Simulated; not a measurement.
# CaS (Oldhamite): the PBE gap against the k mesh of the density

Wanted: the cheapest k mesh of the density that holds the PBE gap of CaS (Oldhamite).

Main program and level: unnamed code; DFT, PBE, plane waves, PAW; PAW set soft_1.

The database entry behind the starting cell differs from later determinations by our own check (0.1 to 0.3 % short, probably kX units), so it need not match the best structure at ambient conditions.

## 1. The starting structure

It takes space group Fm-3m (No. 225, cubic). The conventional cell has a = 5.686 Å, b = 5.686 Å, c = 5.686 Å, α = 90.00°, β = 90.00°, γ = 90.00°. Ca has 6 S at 2.84 Å nearest. Nearest to S lie 6 Ca at 2.84 Å. Farther neighbours and most contacts between anions are not listed.

The cell and positions come from the Crystallography Open Database and are kept as given unless a step says otherwise.

## 2. k mesh of the density: 2×2×2

input.yaml

```yaml
crystal:
  lattice:
    - [0.0, 2.843, 2.843]
    - [2.843, 0.0, 2.843]
    - [2.843, 2.843, 0.0]
  atoms:
    - { symbol: Ca, position: [0.0, 0.0, 0.0] }
    - { symbol: S, position: [0.5, 0.5, 0.5] }
kpoints:
  mp_grid: { grid: [2, 2, 2] }
  band_path:
    path:
      - [0.0, 0.0, 0.0]
      - [0.5, 0.0, 0.5]
      - [0.625, 0.25, 0.625]
      - [0.375, 0.375, 0.75]
      - [0.5, 0.5, 0.5]
      - [0.5, 0.25, 0.75]
    npoints: 1
hamiltonian:
  xc: pbe
  pseudopotentials: { kind: paw, paw: { folder: soft_1 } }
scf:
  occupations: { method: fixed }
  n_extra_bands: 4
output:
  eigenvalues: true
```

On the command line:

```bash
> dft run input.yaml --threads 24 --pin off --max-ram 82944MiB --backend cuda --events-out ev --progress --plain --runs-dir out --devices 1 --max-vram 78GiB
```

Numbers of over 12 decimals in the logs are rounded to 6 here.

Log:

```text
scf.n_extra_bands = 4 over 8 filled bands (N_el = 16.0): the run solves 12 bands
GPUs: using 1 of 1 available (devices: 1).
Engine: dft, aarch64-unknown-linux-gnu
Pseudopotentials: kind: paw
Pseudopotential: Ca, paw, valence charge 10, recommended cutoff 420 eV (normal), soft_1/Ca.paw
Pseudopotential: S, paw, valence charge 6, recommended cutoff 420 eV (normal), soft_1/S.paw
Functional definition: PBE
  parameter kappa = 0.804
  parameter beta = 0.066725
  exchange = pbe_x(kappa = kappa, mu = beta*pi^2/3)
  correlation = pbe_c(beta = beta)
device memory: the entry about to start is reckoned to put 1.3 GiB on a device that reports 180.3 GiB free (of which the cap on the GPU budget leaves the run 78.0 GiB)
GPU FFT provider: cuFFT
GPU libraries: cuBLAS 13.8.1, cuFFT 12.4.0, cuSOLVER 12.3.2
GPU matrix products: emulated (plane waves: as basis.precision tells), large ones in fixed point in workspaces of 1.00 GiB
Crystal: 2 atoms, lattice volume = 45.958 Å³
Basis set: ecut = 420 eV, 893 PW (Γ)
Bands: 12, of which v1, the nominal top of the filled ones, is band 8 counted from 1 (7 counted from 0)
Symmetry: 48 space group operations
Space group: Fm-3m (ITA 225), of the structure as read, at distance tolerance 3.6e-5 Å
k-points: 3 of 8
Non-local potential: Ca, projectors of the file, l = 0: 3, l = 1: 2, l = 2: 2
Non-local potential: S, projectors of the file, l = 0: 2, l = 1: 2, l = 2: 1
PAW form: soft (Blöchl's): semilocal exchange-correlation on the pseudo side does not see the compensation charge
PAW one-centre angular grid: Ca, 110 points (default); XC on 64 Gauss nodes
PAW one-centre angular grid: S, 110 points (default); XC on 64 Gauss nodes
Initial density: superposition of atomic densities (chi_scale 0.1, normalization cell, long waves kept (reshape's long-wave potential 0.00 eV rms))
Initial wavefunctions: pseudopotential atomic-orbital guess
GPU buffer pool allocated for 19683 grid points (all kernels)
GPU transforms: local potential and band sums: pruned to the plane-wave sphere, on 25×27×27
Functional: x = pbe(κ = 0.804, μ = 0.219515), c = pbe(β = 0.066725)
SCF iter   1: F=—  HF=-2722.875103 eV  |F-HF|=—  |Δ(HF+E_count)|=         —  Δρ=3.53e-2  dr2=7.14e-1  ethr=3.10e-3  ⟨swp⟩=4.0  Hψ=200  notcnv=0  defer=2
preconditioner: auto → none  [insulator: Δε(μ)=1.700 eV  Ē_g=8.270 eV  n_scr=14 (ndim 8)  ℏωp=15.5 eV  f_vac=0.000  ε∞_Penn≈4.5]
SCF iter   2: F=—  HF=-2722.651839 eV  |F-HF|=—  |Δ(HF+E_count)|=   2.23e-1  Δρ=1.31e-2  dr2=8.67e-2  ethr=3.10e-3  ⟨swp⟩=3.3  Hψ=99  notcnv=0  defer=1
SCF iter   3: F=—  HF=-2722.668146 eV  |F-HF|=—  |Δ(HF+E_count)|=   1.63e-2  Δρ=5.54e-3  dr2=1.14e-2  ethr=5.42e-4  ⟨swp⟩=2.0  Hψ=55  notcnv=0  defer=3
SCF iter   4: F=—  HF=-2722.671753 eV  |F-HF|=—  |Δ(HF+E_count)|=   3.61e-3  Δρ=1.45e-3  dr2=1.14e-3  ethr=7.11e-5  ⟨swp⟩=3.3  Hψ=59  notcnv=0  defer=5
SCF iter   5: F=—  HF=-2722.672296 eV  |F-HF|=—  |Δ(HF+E_count)|=   5.43e-4  Δρ=1.55e-4  dr2=8.45e-6  ethr=7.15e-6  ⟨swp⟩=2.3  Hψ=56  notcnv=0  defer=5
SCF iter   6: F=—  HF=-2722.672342 eV  |F-HF|=—  |Δ(HF+E_count)|=   4.65e-5  Δρ=5.22e-5  dr2=2.12e-6  ethr=5.28e-8  ⟨swp⟩=2.3  Hψ=58  notcnv=0  defer=4
SCF iter   7: F=-2722.672341 eV  HF=-2722.672341 eV  |F-HF|=4.07e-8  |Δ(HF+E_count)|=   7.92e-7  Δρ=7.57e-6  dr2=4.52e-8  ethr=6.25e-10  ⟨swp⟩=5.3  Hψ=202  notcnv=0
SCF 1 converged in 7 iterations: F = -2722.672341 eV  dr2 = 4.52e-8
[...]
device memory: the entry about to start is reckoned to put 1.4 GiB on a device that reports 180.3 GiB free (of which the cap on the GPU budget leaves the run 78.0 GiB)
NSCF: frozen V_eff on 6 k-points
SCF converged after 7 iterations
Free energy (F): -2722.672341 eV
Harris-Foulkes:  -2722.672341 eV  (|F-HF|=4.07e-8)
Internal energy: -2722.672341 eV  (E = F + TS)
E sigma→0 (E₀):  -2722.672341 eV
Fermi energy:    6.278026 eV
--- Per-component energies (eV) ---
  E_band       = -131.929287
  E_kinetic    = 363.701120
  E_local      = -831.191096  (includes V_loc(G=0)·N_el)
  E_nonlocal   = 124.036174
  E_hartree    = 268.877853
  E_xc         = -219.175474
  E_vxc        = -244.536608  (∫ρ·V_xc dr)
  E_paw        = -1473.786823  (= ΣΔE_a)
  E_vpaw       = -81.692233  (= ΣTr[D̂ρ^β])
  E_aug_tail   = -0.000005  (compensation charges beyond the density's cutoff)
  E_ewald      = -955.134092
  E_smearing   = -0.000000  (= −TS)
  E_closure    = 0.000000  (closes the sum)
  Σ components = -2722.672341   (vs F -2722.672341, Δ=0.00e0)
--- Band table (eV) ---
  k-point 0: bands = [... 4 lower, -5.0387, 6.2780, 6.2780, 6.2780, 10.1979, 10.1979, 10.1979, 10.3752]
  k-point 1: bands = [... 4 lower, -4.2028, 3.0911, 5.0639, 5.0639, 11.3844, 12.1176, 12.1971, 12.1971]
  k-point 2: bands = [... 4 lower, -4.3892, 3.9280, 5.4413, 5.4413, 8.4285, 11.6070, 12.1500, 12.7698]
```

It took 1 s on 1 × NVIDIA GB200 (shared by 2 runs) with 24 threads of Arm Neoverse V2, shared host; peak memory 0.95 GiB; 1.4 s of CPU time.

Numbers from this step:

- gap: 2.150 eV
- valence top at: Γ
- conduction bottom at: X
- least direct gap: 2.987 eV

The gap is indirect, with the least direct gap 0.84 eV higher.

## 3. k mesh of the density: 4×4×4

input.yaml: that of step 2 with these lines changed.

```diff
@@ -9,3 +9,3 @@
 kpoints:
-  mp_grid: { grid: [2, 2, 2] }
+  mp_grid: { grid: [4, 4, 4] }
   band_path:
```

Log:

```text
[...]
GPUs: using 1 of 1 available (devices: 1).
[...]
GPU FFT provider: cuFFT
GPU libraries: cuBLAS 13.8.1, cuFFT 12.4.0, cuSOLVER 12.3.2
[...]
Crystal: 2 atoms, lattice volume = 45.958 Å³
Basis set: ecut = 420 eV, 893 PW (Γ)
Bands: 12, of which v1, the nominal top of the filled ones, is band 8 counted from 1 (7 counted from 0)
[... 1 set-up line as in the run before ...]
[...]
Fermi energy:    6.043228 eV
[...]
--- Band table (eV; the first three rows and the last of 8) ---
  k-point 0: bands = [... 4 lower, -5.2918, 6.0432, 6.0432, 6.0432, 10.1954, 10.1954, 10.1954, 10.2227]
  k-point 1: bands = [... 4 lower, -4.9079, 4.2121, 5.3701, 5.3701, 10.3235, 11.0053, 11.0053, 12.2174]
  k-point 2: bands = [... 4 lower, -4.4748, 2.9358, 4.8790, 4.8790, 11.2611, 12.1096, 12.2390, 12.2390]
  k-point 7: bands = [... 4 lower, -4.5461, 4.2523, 4.2523, 4.4857, 10.8633, 10.8633, 12.0386, 12.4708]
[key lines of the parts left out:]
SCF converged after 7 iterations
Free energy (F): -2723.251399 eV
```

Wall time 2.2 s (1 × NVIDIA GB200 (shared by 2 runs) with 24 threads); peak memory 0.93 GiB.

Numbers from this step:

- gap: 2.342 eV
- valence top at: Γ
- conduction bottom at: X
- least direct gap: 3.152 eV

The gap is 2.342 eV, +0.191 eV from the run before at this level.

## 4. k mesh of the density: 8×8×8 (the default)

input.yaml, the sections that differ from step 3:

```yaml
kpoints:
  mp_grid: { grid: [8, 8, 8] }
  band_path:
    path:
      - [[0.0, 0.0, 0.0], [0.5, 0.0, 0.5], [0.625, 0.25, 0.625]]
      - [[0.375, 0.375, 0.75], [0.0, 0.0, 0.0], [0.5, 0.5, 0.5], [0.5, 0.25, 0.75], [0.5, 0.0, 0.5]]
    npoints: 10
scf:
  occupations: { method: fermi_dirac, width: 0.02 }
  n_extra_bands: 4
# crystal, hamiltonian, output: as in step 3
```

Log:

```text
[...]
GPUs: using 1 of 1 available (devices: 1).
[...]
GPU FFT provider: cuFFT
GPU libraries: cuBLAS 13.8.1, cuFFT 12.4.0, cuSOLVER 12.3.2
[...]
Crystal: 2 atoms, lattice volume = 45.958 Å³
Basis set: ecut = 420 eV, 893 PW (Γ)
Bands: 12, of which v1, the nominal top of the filled ones, is band 8 counted from 1 (7 counted from 0)
[... 1 set-up line as in the run before ...]
[...]
Fermi energy:    7.208311 eV
[...]
--- Band table (eV; the first three rows and the last of 29) ---
  k-point 0: bands = [... 4 lower, -5.3026, 6.0332, 6.0332, 6.0332, 10.1955, 10.1955, 10.1955, 10.2166]
  k-point 1: bands = [... 4 lower, -5.1942, 5.3718, 5.8068, 5.8068, 10.1946, 10.4246, 10.4246, 10.9847]
  k-point 2: bands = [... 4 lower, -4.9190, 4.2043, 5.3615, 5.3615, 10.3215, 11.0058, 11.0058, 12.2170]
  k-point 28: bands = [... 4 lower, -4.5579, 4.2447, 4.2447, 4.4779, 10.8617, 10.8617, 12.0386, 12.4722]
[key lines of the parts left out:]
SCF converged after 7 iterations
Free energy (F): -2723.262623 eV
```

It took 2.2 s on 1 × NVIDIA GB200 (shared by 2 runs) with 24 threads; peak memory 0.97 GiB; 2 s of CPU time.

Numbers from this step:

```
gap                  : 2.350 eV
valence top at       : Γ
conduction bottom at : X
least direct gap     : 3.160 eV
```

The gap is 2.350 eV, +0.008 eV from the run before at this level.

## 5. k mesh of the density: 10×10×10

input.yaml, the sections that differ from step 4:

```yaml
kpoints:
  mp_grid: { grid: [10, 10, 10] }
  band_path:
    path:
      - [0.0, 0.0, 0.0]
      - [0.5, 0.0, 0.5]
      - [0.625, 0.25, 0.625]
      - [0.375, 0.375, 0.75]
      - [0.5, 0.5, 0.5]
      - [0.5, 0.25, 0.75]
    npoints: 1
scf:
  occupations: { method: fixed }
  n_extra_bands: 4
# crystal, hamiltonian, output: as in step 4
```

Log:

```text
[...]
GPUs: using 1 of 1 available (devices: 1).
[...]
GPU FFT provider: cuFFT
GPU libraries: cuBLAS 13.8.1, cuFFT 12.4.0, cuSOLVER 12.3.2
[...]
Crystal: 2 atoms, lattice volume = 45.958 Å³
Basis set: ecut = 420 eV, 893 PW (Γ)
Bands: 12, of which v1, the nominal top of the filled ones, is band 8 counted from 1 (7 counted from 0)
[... 1 set-up line as in the run before ...]
[...]
Fermi energy:    6.033109 eV
[...]
--- Band table (eV; the first three rows and the last of 47) ---
  k-point 0: bands = [... 4 lower, -5.3027, 6.0331, 6.0331, 6.0331, 10.1955, 10.1955, 10.1955, 10.2166]
  k-point 1: bands = [... 4 lower, -5.2323, 5.5819, 5.8819, 5.8819, 10.1924, 10.3460, 10.3460, 10.7367]
  k-point 2: bands = [... 4 lower, -5.0419, 4.6692, 5.5423, 5.5423, 10.2403, 10.7390, 10.7390, 11.7645]
  k-point 46: bands = [... 4 lower, -4.5694, 4.0639, 4.4625, 4.5412, 10.1553, 11.5443, 11.9977, 12.5153]
[key lines of the parts left out:]
SCF converged after 7 iterations
Free energy (F): -2723.262655 eV
```

The job ended after 1.7 s (1 × NVIDIA GB200 (shared by 2 runs) with 24 threads; peak memory 0.92 GiB; 1.8 s of CPU time).

This step gave:

```
gap                  : 2.350 eV
valence top at       : Γ
conduction bottom at : X
least direct gap     : 3.160 eV
```

The gap is 2.350 eV, as in the run before at this level.

## 6. The series

Differences are against the last row; a negative gap means that bands overlap, and a run with a band path holds that path's time. Times are wall times on 1 × NVIDIA GB200 (shared by 2 runs) with 24 threads of Arm Neoverse V2, shared host, good to a factor of about two.

| k mesh of the density | gap (eV) | direct gap (eV) | gap error (eV) | energy error (meV/atom) | irreducible k | time |
| --- | --- | --- | --- | --- | --- | --- |
| 2×2×2 | 2.150 | 2.987 | −0.200 | +295.2 | 3 | 1 s |
| 4×4×4 | 2.342 | 3.152 | −0.009 | +5.6 | 8 | 2.2 s |
| 8×8×8 | 2.350 | 3.160 | +0.000 | +0.0 | 29 | 2.2 s |
| 10×10×10 | 2.350 | 3.160 | +0.000 | +0.0 | 47 | 1.7 s |

## 7. Outcome

```yaml
2x2x2: 2.150 eV
4x4x4: 2.342 eV
8x8x8: 2.350 eV
10x10x10: 2.350 eV
```

**Reading.** The gap holds to 0.02 eV from 4×4×4 on. At 2×2×2 the gap is off by −0.200 eV and the energy by +295 meV/atom. The gap is read over the mesh and added points near the edges, so meshes differ mainly through the density and, for a hybrid, the exchange operator.

[Paths, hosts, dates, memory and timing lines, banners, echoed tables and standing remarks are left out of the program output.]

[Logs are printed without paths, hosts, clocks, repeated set-up lines and the standing remarks that a program may print on its own settings, such as how far it seeks lower states.]

[Runs of the session that timed out or met a known fault of the program may be left out.]

[Cells called generated may have been cut or substituted from an entry of the Crystallography Open Database or the Materials Project.]

[Hosts, paths, dates, database ids (printed as entryN), source tags and the programs' standing remarks are cut or masked in the printed files.]
